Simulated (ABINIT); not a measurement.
## A GW chain in ABINIT: LiNbO3 (R3c)

Wanted: ground state, empty states, screening and self-energy for LiNbO3 (R3c).

Main program and level: ABINIT 10.8.3; PBE and many-body steps on it, plane waves.

## (1) Set-up

It takes space group R3c (No. 161, trigonal). The conventional cell has a = 5.152 Å, b = 5.152 Å, c = 13.869 Å, α = 90.00°, β = 90.00°, γ = 120.00°. Nearest to Li lie 6 O at 2.07 to 2.24 Å. Nb has 6 O at 1.88 to 2.13 Å nearest. O has 2 Nb at 1.88 to 2.13 Å and 2 Li at 2.07 to 2.24 Å nearest. Farther neighbours and most contacts between anions are not listed.

The cell and positions come from the Crystallography Open Database and are kept as given unless a step says otherwise.

## (2) Ground state

This step: ABINIT 10.8.3; DFT, PBE with spin-orbit coupling, plane waves, norm-conserving pseudopotentials.

The ground-state density comes first.

Contents of run.abi:

```
acell 3*1.0 Angstrom
rprim 
  2.575800000019 1.487138823389 4.623000000000
  -2.575800000018 1.487138823389 4.623000000000
  0.000000000000 -2.974277646779 4.623000000000
ntypat 3
znucl 3 41 8
natom 10
typat 1 1 2 2 3 3 3 3 3 3
xred 
  0.281500000000 0.281500000000 0.281500000000
  0.781500000000 0.781500000000 0.781500000000
  0.000055000000 0.000055000000 0.000055000000
  0.500055000000 0.500055000000 0.500055000000
  0.112310000000 0.358360000000 0.719590000000
  0.719590000000 0.112310000000 0.358360000000
  0.358360000000 0.719590000000 0.112310000000
  0.219590000000 0.858360000000 0.612310000000
  0.858360000000 0.612310000000 0.219590000000
  0.612310000000 0.219590000000 0.858360000000
pp_dirpath "pseudos"
pseudos "Li.upf, Nb.upf, O.upf"
ecut 37
nspinor 2
ngkpt 4 4 4
nshiftk 1
shiftk 0 0 0
kptopt 1
chksymbreak 0
nband 86
occopt 1
tolvrs 1e-08
nstep 60
prtwf 0
optforces 0
optstress 0
indata_prefix "in"
outdata_prefix "out"
tmpdata_prefix "tmp"
```

Command:

```console
$ OMP_NUM_THREADS=1 mpirun -n 4 abinit run.abi > log
```

Numbers of over 12 decimals in the logs are rounded to 6 here.

The log of the run:

```text
.Version 10.8.3 of ABINIT. v10.8.2 released Aug 2026.

 Symmetries : space group R3 c (#161); Bravais hR (rhombohedral)
================================================================================
 Values of the parameters that define the memory need of the present run
     intxc =       0    ionmov =       0      iscf =       7    lmnmax =      15
     lnmax =      15     mgfft =      60  mpssoang =       5    mqgrid =    3001
     natom =      10  nloc_mem =       1    nspden =       1   nspinor =       2
    nsppol =       1      nsym =       6    n1xccc =    2501    ntypat =       3
    occopt =       1   xclevel =       2
-    mband =          86        mffmem =           1         mkmem =           4
       mpw =        7739          nfft =      216000          nkpt =          13
================================================================================
  Rough estimation (10% accuracy) of disk space for files :
================================================================================

--------------------------------------------------------------------------------
------------- Echo of variables that govern the present computation ------------
--------------------------------------------------------------------------------
 -outvars: echo values of preprocessed input variables --------
            acell      1.8897261259E+00  1.8897261259E+00  1.8897261259E+00 Bohr

      chksymbreak           0
             ecut      3.70000000E+01 Hartree
-          fftalg         312

              ixc     -101130
              kpt      0.00000000E+00  0.00000000E+00  0.00000000E+00
                       2.50000000E-01  0.00000000E+00  0.00000000E+00
                       5.00000000E-01  0.00000000E+00  0.00000000E+00
                       2.50000000E-01  2.50000000E-01  0.00000000E+00
                       5.00000000E-01  2.50000000E-01  0.00000000E+00
                      -2.50000000E-01  2.50000000E-01  0.00000000E+00
                       5.00000000E-01  5.00000000E-01  0.00000000E+00
                       2.50000000E-01  2.50000000E-01  2.50000000E-01
                       5.00000000E-01  2.50000000E-01  2.50000000E-01
                      -2.50000000E-01  2.50000000E-01  2.50000000E-01
                       5.00000000E-01  5.00000000E-01  2.50000000E-01
[...]
kptrlatt        4    0    0      0    4    0      0    0    4
          kptrlen      3.89404524E+01
P           mkmem           4
            natom          10
            nband          86
            ngfft          60      60      60
             nkpt          13
          nspinor           2
            nstep          60
             nsym           6
           ntypat           3
              occ      1.000000  1.000000  1.000000  1.000000  1.000000  1.000000
                       1.000000  1.000000  1.000000  1.000000  1.000000  1.000000
                       1.000000  1.000000  1.000000  1.000000  1.000000  1.000000
                       1.000000  1.000000  1.000000  1.000000  1.000000  1.000000
                       1.000000  1.000000  1.000000  1.000000  1.000000  1.000000
                       1.000000  1.000000  1.000000  1.000000  1.000000  1.000000
                       1.000000  1.000000  1.000000  1.000000  1.000000  1.000000
                       1.000000  1.000000  1.000000  1.000000  1.000000  1.000000
                       1.000000  1.000000  1.000000  1.000000  1.000000  1.000000
                       1.000000  1.000000  1.000000  1.000000  1.000000  1.000000
                       1.000000  1.000000  1.000000  1.000000  1.000000  1.000000
                       1.000000  1.000000  0.000000  0.000000  0.000000  0.000000
                       0.000000  0.000000  0.000000  0.000000  0.000000  0.000000
                       0.000000  0.000000  0.000000  0.000000  0.000000  0.000000
                       0.000000  0.000000
        optforces           0
        optstress           0
            prtwf           0
            rprim      2.5758000000E+00  1.4871388234E+00  4.6230000000E+00
[...]
spgroup         161

           tolvrs      1.00000000E-08

             xred      2.8150000000E-01  2.8150000000E-01  2.8150000000E-01
[...]
znucl        3.00000   41.00000    8.00000

================================================================================

 chkinp: Checking input parameters for consistency.

================================================================================
== DATASET  1 ==================================================================
-   mpi_nproc: 4, omp_nthreads: 1 (-1 if OMP is not activated)

--- !DatasetInfo
iteration_state: {dtset: 1, }
dimensions: {natom: 10, nkpt: 13, mband: 86, nsppol: 1, nspinor: 2, nspden: 1, mpw: 7739, }
cutoff_energies: {ecut:  37.0, pawecutdg:  -1.0, }
electrons: {nelect:   6.80000000E+01, charge:   0.00000000E+00, occopt:   1.00000000E+00, tsmear:   1.00000000E-02, }

 Real(R)+Recip(G) space primitive vectors, cartesian coordinates (Bohr,Bohr^-1):
 R(1)=  4.8675566  2.8102851  8.7362039  G(1)=  0.1027209  0.0593060  0.0381554
 R(2)= -4.8675566  2.8102851  8.7362039  G(2)= -0.1027209  0.0593060  0.0381554
 R(3)=  0.0000000 -5.6205702  8.7362039  G(3)=  0.0000000 -0.1186119  0.0381554
 Unit cell volume ucvol=  7.1702681E+02 bohr^3
[...]
--------------------------------------------------------------------------------

_setup2: Arith. and geom. avg. npw (full set) are    7708.203    7708.194

================================================================================

--- !BeginCycle
iteration_state: {dtset: 1, }
solver: {iscf: 7, nstep: 60, nline: 4, wfoptalg: 0, }
tolerances: {tolvrs: 1.00E-08, }

     iter   Etot(hartree)      deltaE(h)  residm     vres2
 ETOT  1  -237.22710540434    -2.372E+02 8.353E-02 7.489E+03
 ETOT  2  -232.72836510083     4.499E+00 7.420E-02 2.955E+04
 ETOT  3  -238.54358339350    -5.815E+00 2.670E-02 9.738E+02
 ETOT  4  -238.59834624766    -5.476E-02 2.328E-02 5.972E+02
 ETOT  5  -238.63829521034    -3.995E-02 2.924E-03 1.814E+02
 ETOT  6  -238.66866545366    -3.037E-02 8.144E-03 3.000E+00
 ETOT  7  -238.66910362879    -4.382E-04 2.073E-03 3.435E-01
 ETOT  8  -238.66916652667    -6.290E-05 1.598E-03 1.757E-02
 ETOT  9  -238.66916793839    -1.412E-06 6.907E-04 6.385E-04
 ETOT 10  -238.66916807190    -1.335E-07 1.424E-03 8.192E-05
 ETOT 11  -238.66916807859    -6.688E-09 8.731E-04 7.729E-06
 ETOT 12  -238.66916807982    -1.231E-09 1.223E-03 6.094E-08
 ETOT 13  -238.66916807983    -4.803E-12 5.438E-04 4.344E-10

 At SCF step   13       vres2   =  4.34E-10 < tolvrs=  1.00E-08 =>converged.

--- !ResultsGS
iteration_state: {dtset: 1, }
comment   : Summary of ground state results
lattice_vectors:
- [  4.8675566,   2.8102851,   8.7362039, ]
- [ -4.8675566,   2.8102851,   8.7362039, ]
- [  0.0000000,  -5.6205702,   8.7362039, ]
lattice_lengths: [  10.38807,   10.38807,   10.38807, ]
lattice_angles: [ 55.883,  55.883,  55.883, ] # degrees, (23, 13, 12)
lattice_volume:   7.1702681E+02
convergence: {deltae: -4.803E-12, res2:  4.344E-10, residm:  5.438E-04, diffor:  0.000E+00, }
etotal    :  -2.38669168E+02
entropy   :   0.00000000E+00
fermie    :   1.64848407E-01
cartesian_stress_tensor: null
pressure_GPa: null
xred      :
- [  2.8150E-01,   2.8150E-01,   2.8150E-01, Li]
- [  7.8150E-01,   7.8150E-01,   7.8150E-01, Li]
- [  5.5000E-05,   5.5000E-05,   5.5000E-05, Nb]
- [  5.0006E-01,   5.0005E-01,   5.0005E-01, Nb]
- [  1.1231E-01,   3.5836E-01,   7.1959E-01,  O]
- [  7.1959E-01,   1.1231E-01,   3.5836E-01,  O]
- [  3.5836E-01,   7.1959E-01,   1.1231E-01,  O]
- [  2.1959E-01,   8.5836E-01,   6.1231E-01,  O]
- [  8.5836E-01,   6.1231E-01,   2.1959E-01,  O]
- [  6.1231E-01,   2.1959E-01,   8.5836E-01,  O]
cartesian_forces: null
force_length_stats: {min: null, max: null, mean: null, }

 Integrated electronic density in atomic spheres:
 ------------------------------------------------
 Atom  Sphere_radius  Integrated_density
[...]
================================================================================

 ----iterations are completed or convergence reached----

 Mean square residual over all n,k,spin=   10.256E-07; max=  54.380E-05
 reduced coordinates (array xred) for   10 atoms
[...]
0.719590000000      0.112310000000      0.358360000000
       0.358360000000      0.719590000000      0.112310000000
       0.219590000000      0.858360000000      0.612310000000
       0.858360000000      0.612310000000      0.219590000000
       0.612310000000      0.219590000000      0.858360000000
 rms dE/dt=  0.0000E+00; max dE/dt=  0.0000E+00; dE/dt below (all hartree)
    1       0.000000000000      0.000000000000      0.000000000000
    2       0.000000000000      0.000000000000      0.000000000000
    3       0.000000000000      0.000000000000      0.000000000000
    4       0.000000000000      0.000000000000      0.000000000000
    5       0.000000000000      0.000000000000      0.000000000000
    6       0.000000000000      0.000000000000      0.000000000000
    7       0.000000000000      0.000000000000      0.000000000000
    8       0.000000000000      0.000000000000      0.000000000000
[...]
cartesian coordinates (angstrom) at end:
[...]
6      1.564232     0.171289     5.502572
    7     -0.930456     1.269020     5.502572
    8     -1.645344    -0.218119     7.814072
    9      0.633776     1.533969     7.814072
   10      1.011568    -1.315850     7.814072
 length scales=  1.889726125908  1.889726125908  1.889726125908 bohr
              =  1.000000000000  1.000000000000  1.000000000000 angstroms
 prteigrs : about to open file out_EIG
 Fermi (or HOMO) energy (hartree) =   0.16485   Average Vxc (hartree)=  -0.40111
 Eigenvalues (hartree) for nkpt=  13  k points:
 kpt#   1, nband= 86, wtk=  0.01563, kpt=  0.0000  0.0000  0.0000 (reduced coord)
  -1.82286   -1.82286   -1.82230   -1.82230   -1.39944   -1.39944   -1.39934   -1.39934
  -1.00364   -1.00364   -0.99888   -0.99888   -0.93044   -0.93044   -0.92817   -0.92817
  -0.92388   -0.92388   -0.92100   -0.92100   -0.45634   -0.45634   -0.43216   -0.43216
  -0.43156   -0.43156   -0.39963   -0.39963   -0.39172   -0.39172   -0.38833   -0.38833
   0.00199    0.00199    0.00236    0.00236    0.00988    0.00988    0.01169    0.01169
   0.01247    0.01247    0.04505    0.04505    0.08534    0.08534    0.09005    0.09005
   0.09292    0.09292    0.12024    0.12024    0.13191    0.13191    0.13205    0.13205
   0.13908    0.13908    0.13921    0.13921    0.13949    0.13949    0.14716    0.14716
   0.16421    0.16421    0.16485    0.16485    0.29693    0.29693    0.29792    0.29792
   0.31490    0.31490    0.35416    0.35416    0.35641    0.35641    0.36272    0.36272
   0.43399    0.43399    0.44841    0.44841    0.44913    0.44913
 prteigrs : prtvol=0 or 1, do not print more k-points.

--- !EnergyTerms
iteration_state     : {dtset: 1, }
comment             : Components of total free energy in Hartree
kinetic             :  1.12793347624542E+02
hartree             :  5.27125058047994E+01
xc                  : -5.46692368996079E+01
Ewald energy        : -1.64413318982960E+02
psp_core            :  7.02774259402870E+00
local_psp           : -1.83178521682264E+02
non_local_psp       : -8.94168653836367E+00
total_energy        : -2.38669168079827E+02
total_energy_eV     : -6.49451891762712E+03
band_energy         : -2.61258688301719E+01

== END DATASET(S) ==============================================================
================================================================================

 -outvars: echo values of variables after computation  --------
           etotal     -2.3866916808E+02
            nband          86
             nkpt          13
          spgroup         161
 [... the other variables as echoed above ...]

 Calculation completed.
```

It took 10 min on 4 MPI ranks of Arm Neoverse V1, shared host; peak memory 0.78 GiB.

Numbers from this step:

| Quantity | Value |
| --- | --- |
| total energy | -6494.5189 eV |
| gap | 3.578 eV |
| k of the valence top | 0, 0, 0 |
| k of the conduction bottom | 0.5, 0.25, 0 |
| least direct gap | 3.594 eV |

The gap is indirect, with the least direct gap 0.016 eV higher.

[end of part 1 of 3]

[Paths, hosts, dates, memory and timing lines, banners, echoed tables and standing remarks are left out of the program output.]

[Logs are printed without paths, hosts, clocks, repeated set-up lines and the standing remarks that a program may print on its own settings, such as how far it seeks lower states.]

[Runs of the session that timed out or met a known fault of the program may be left out.]

[Hosts, paths, dates, database ids (printed as entryN), source tags and the programs' standing remarks are cut or masked in the printed files.]

[G0W0 gaps are taken among the corrected bands and points alone; a level outside them can change the order at an edge.]

[Where the unnamed code stands beside ABINIT at settings called matched, ABINIT's density can come from a denser mesh and the files from another edition; pairs whose starting gaps differed by over 0.03 eV were left out, so agreement reads better than it is.]
